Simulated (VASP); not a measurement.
# InP: s-like and p-like levels at Γ from free-atom terms and nearest-neighbour hoppings

Zincblende InP has a direct gap at Γ, so the lowest conduction level there sets the wavelength at which a laser or detector works. I have Kohn-Sham bands for it and want to know which of their features at Γ follow from atomic levels, a bond length and one coupling carried over from silicon. An sp³ model with nearest neighbours is small enough to work by hand.

## Two-by-two problems at Γ

I put one s and three p orbitals on each atom, take them as orthogonal, and keep only hopping between neighbours. At Γ every cell carries the same phase. The s–p hoppings from an atom to its four tetrahedral neighbours then cancel, and s and p decouple. The s sums on P (a) and In (c) give

$$\begin{pmatrix}\varepsilon_s^a & 4V_{ss}\\ 4V_{ss} & \varepsilon_s^c\end{pmatrix},\qquad E_\pm=\frac{\varepsilon_s^a+\varepsilon_s^c}{2}\pm\sqrt{\delta_s^2+(4V_{ss})^2},$$

with $\delta_s=(\varepsilon_s^c-\varepsilon_s^a)/2$. Each p direction gives a like matrix with coupling $E_{xx}=\tfrac43V_{pp\sigma}+\tfrac83V_{pp\pi}$, because each bond has a squared direction cosine of 1/3.

For the diagonal terms I use free-atom levels. Charge transfer shifts them in the crystal, but the Madelung potential largely undoes that shift.

For the s–s hopping I use the free-electron limit. With equal atoms the s levels lie $8|V_{ss}|$ apart. In the empty lattice the upper one belongs to the ⟨111⟩ plane waves, so with $a=4d/\sqrt3$

$$8|V_{ss}|=\frac{\hbar^2}{2m_0}\,3\left(\frac{2\pi}{a}\right)^2\quad\Rightarrow\quad |V_{ss}|=\frac{9\pi^2}{64}\frac{\hbar^2}{m_0d^2}.$$

The p–p coupling can't be had this way: both p-like triplets belong to the same ⟨111⟩ set and coincide in the empty lattice. I therefore take it from Si, where the atoms are equal and the triplets lie $2E_{xx}^0$ apart, and assume that it also scales as $d^{-2}$.

| quantity | symbol | value | unit | origin |
| --- | --- | --- | --- | --- |
| bond length | $d$ | 2.541 | Å | from the cell |
| s level of P | $\varepsilon_s^a$ | −0.5124 | Ha | tabulated LDA level of the free atom (pymatgen's element data) |
| p level of P | $\varepsilon_p^a$ | −0.2061 | Ha | tabulated LDA level of the free atom (pymatgen's element data) |
| s level of In | $\varepsilon_s^c$ | −0.2905 | Ha | tabulated LDA level of the free atom (pymatgen's element data) |
| p level of In | $\varepsilon_p^c$ | −0.1018 | Ha | tabulated LDA level of the free atom (pymatgen's element data) |
| bond length of Si | $d_0$ | 2.357 | Å | from the cell |
| separation of the threefold conduction and valence levels at Γ in Si | $2E_{xx}^0$ | 2.560 | eV | computed [1] |

[1] Computed: VASP 6.6.1, plane waves and PAW, Kohn-Sham DFT, PBE.

Constants: $\hbar^2/2m_0$ = 3.81 eV Å²; $E_h$ = 27.211 eV.

## The s-like levels

Since $\hbar^2/m_0$ is twice the tabulated constant,

$$4|V_{ss}|=4\cdot\frac{9\pi^2}{64}\cdot\frac{2\times3.81\ \text{eV Å}^2}{(2.541\ \text{Å})^2}=6.552\ \text{eV}.$$

The atomic levels give

$$\delta_s=\frac{(-0.2905+0.5124)\times27.211\ \text{eV}}{2}=3.019\ \text{eV},$$

$$\Gamma_{1c}-\Gamma_{1v}=2\sqrt{3.019^2+6.552^2}\ \text{eV}=14.43\ \text{eV}.$$

## The p-like levels

$$E_{xx}=\frac{2.560\ \text{eV}}{2}\left(\frac{2.357}{2.541}\right)^2=1.101\ \text{eV}$$

$$\delta_p=\frac{(-0.1018+0.2061)\times27.211\ \text{eV}}{2}=1.419\ \text{eV}$$

$$\Gamma_{15c}-\Gamma_{15v}=2\sqrt{1.419^2+1.101^2}\ \text{eV}=3.592\ \text{eV}$$

The polarity of the valence top is

$$\alpha_p=\frac{1.419}{3.592/2}=0.79.$$

Differentiating the bonding level with respect to $\varepsilon_p^a$ gives the weight on P, $(1+\alpha_p)/2$, or about nine tenths. The valence top is mostly phosphorus p.

## Valence width and gap

The width is the bonding p level less the bonding s level. The means of the p and s terms differ by

$$\frac{(-0.2061-0.1018+0.5124+0.2905)\times27.211\ \text{eV}}{2}=6.735\ \text{eV},$$

and so

$$W=6.735-\frac{3.592}{2}+\frac{14.43}{2}=12.15\ \text{eV}.$$

The s-like conduction level lies above the valence top by

$$E_0=14.43-12.15=2.280\ \text{eV}.$$

This is a small difference of large numbers. Half of any error in the s separation cancels through $W$, yet a tenth on that separation still moves $E_0$ by about 0.7 eV.

As a cruder check on the width I spread the eight valence electrons of a cell over a Fermi sphere. With $a=4\times2.541/\sqrt3=5.868$ Å the cell volume is $a^3/4=50.52$ Å³, and

$$E_F=3.81\ \text{eV Å}^2\left(\frac{3\pi^2\times8}{50.52\ \text{Å}^3}\right)^{2/3}=10.67\ \text{eV}.$$

| step | symbol | value | unit |
| --- | --- | --- | --- |
| four times the s-s hopping | $4∣V_{ss}∣$ | 6.552 | eV |
| half the difference of the s levels | $\delta_s$ | 3.019 | eV |
| separation of the two s-like levels | $\Gamma_{1c} - \Gamma_{1v}$ | 14.43 | eV |
| p-p coupling | $E_{xx}$ | 1.101 | eV |
| half the difference of the p levels | $\delta_p$ | 1.419 | eV |
| separation of the two p-like levels | $\Gamma_{15c} - \Gamma_{15v}$ | 3.592 | eV |
| valence width at Γ | $W$ | 12.15 | eV |
| s-like conduction level above the valence top | $E_0$ | 2.280 | eV |
| free-electron width for eight electrons a cell | $E_F$ | 10.67 | eV |
| polarity of the p-like valence top | $\alpha_p$ | 0.79 | – |

## Against the Kohn-Sham bands

The reference is a plane-wave PBE calculation, not a measurement.

| quantity | by hand | reference | unit | hand value less reference |
| --- | --- | --- | --- | --- |
| separation of the s-like levels, against the Kohn-Sham bands | 14.43 | 12.17 (a) | eV | +2.26 (+18.6 %) |
| separation of the p-like levels | 3.592 | 4.060 (a) | eV | −0.468 (−11.5 %) |
| valence width, tight binding | 12.15 | 11.50 (a) | eV | +0.65 (+5.7 %) |
| valence width, free electrons | 10.67 | 11.50 (a) | eV | −0.83 (−7.2 %) |
| s-like conduction level | 2.280 | 0.6763 (a) | eV | +1.60 |

(a) Full calculation, as in [1].

The two widths bracket the computed one, each within about 7 %. The gap is more than three times the reference. PBE itself puts the conduction level too low against experiment, so this comparison tests the model against the Kohn-Sham bands only.

The s separation shows where to look. With $\delta_s=0$ it would still be $8|V_{ss}|$, or about 13 eV, above the computed 12.17 eV. No correction to the atomic s levels alone can close that difference: within this two-level form the s–s coupling itself is too large for InP.

The table also lets me split the miss in $E_0$. Half the excess in the s separation adds about 1.1 eV, and half the shortfall in the p separation takes away about 0.2 eV. The remaining 0.7 eV or so comes from the distance between the mean of the p-like levels and the mean of the s-like ones, which is too small in the model. This last error raises $E_0$ but lowers $W$, so the good width owes something to cancellation.

Two effects missing from the model would widen that distance: relativity lowers the s level of In, and the filled In d shell pushes the valence top up. Both act in the direction needed.

The p separation is too small by 0.468 eV, and the assumed $d^{-2}$ law can't be the whole reason. Without any scaling $E_{xx}$ would be about 16 % larger, and the separation would grow by only about 0.2 eV. A further 0.3 eV between the atomic p levels would supply the rest, but so would a stronger coupling, and one separation can't tell the two apart.

So atomic levels, a bond length and one coupling from Si give the valence width to about 6 %, helped by cancellation, and correctly put the s-like conduction level below the p-like one. They do not give a gap fit for choosing a wavelength.

## Where the formulas hold

The two-by-two forms need tetrahedral bonding and a crystal large enough for Γ to be a good label. Away from Γ, s and p mix and the full eight-by-eight matrix takes over. In crystallites a few nanometres across, confinement shifts the levels, and a calculation for the finite particle is needed.

Temperature enters here only through $d$. Lattice vibrations also narrow the gap, though by less than the model's error up to room temperature. Light doping leaves the levels in place. Under heavy n-type doping the conduction band fills, and the absorption edge is set by that filling together with the narrowing of the gap by carrier interactions.

Modest pressure can be followed through the $d^{-2}$ couplings. Under strong compression InP goes over to a sixfold-coordinated structure, for which the sums over four neighbours must be replaced.

Wall times in the study that this comes from, which may hold more runs than are used here (VASP, SCF and bands, PBE, 2 atoms), all on 4 MPI ranks of Intel Xeon 6975P-C (Granite Rapids), shared host:

| formula | k-mesh | cutoff | wall time |
| --- | --- | --- | --- |
| InP | 4×4×4 | 400 eV | 8.2 s |
| Si | 6×6×6 | 300 eV | 2.8 s |

[Starting structures of one or more of these runs were taken from the Crystallography Open Database and the Materials Project.]
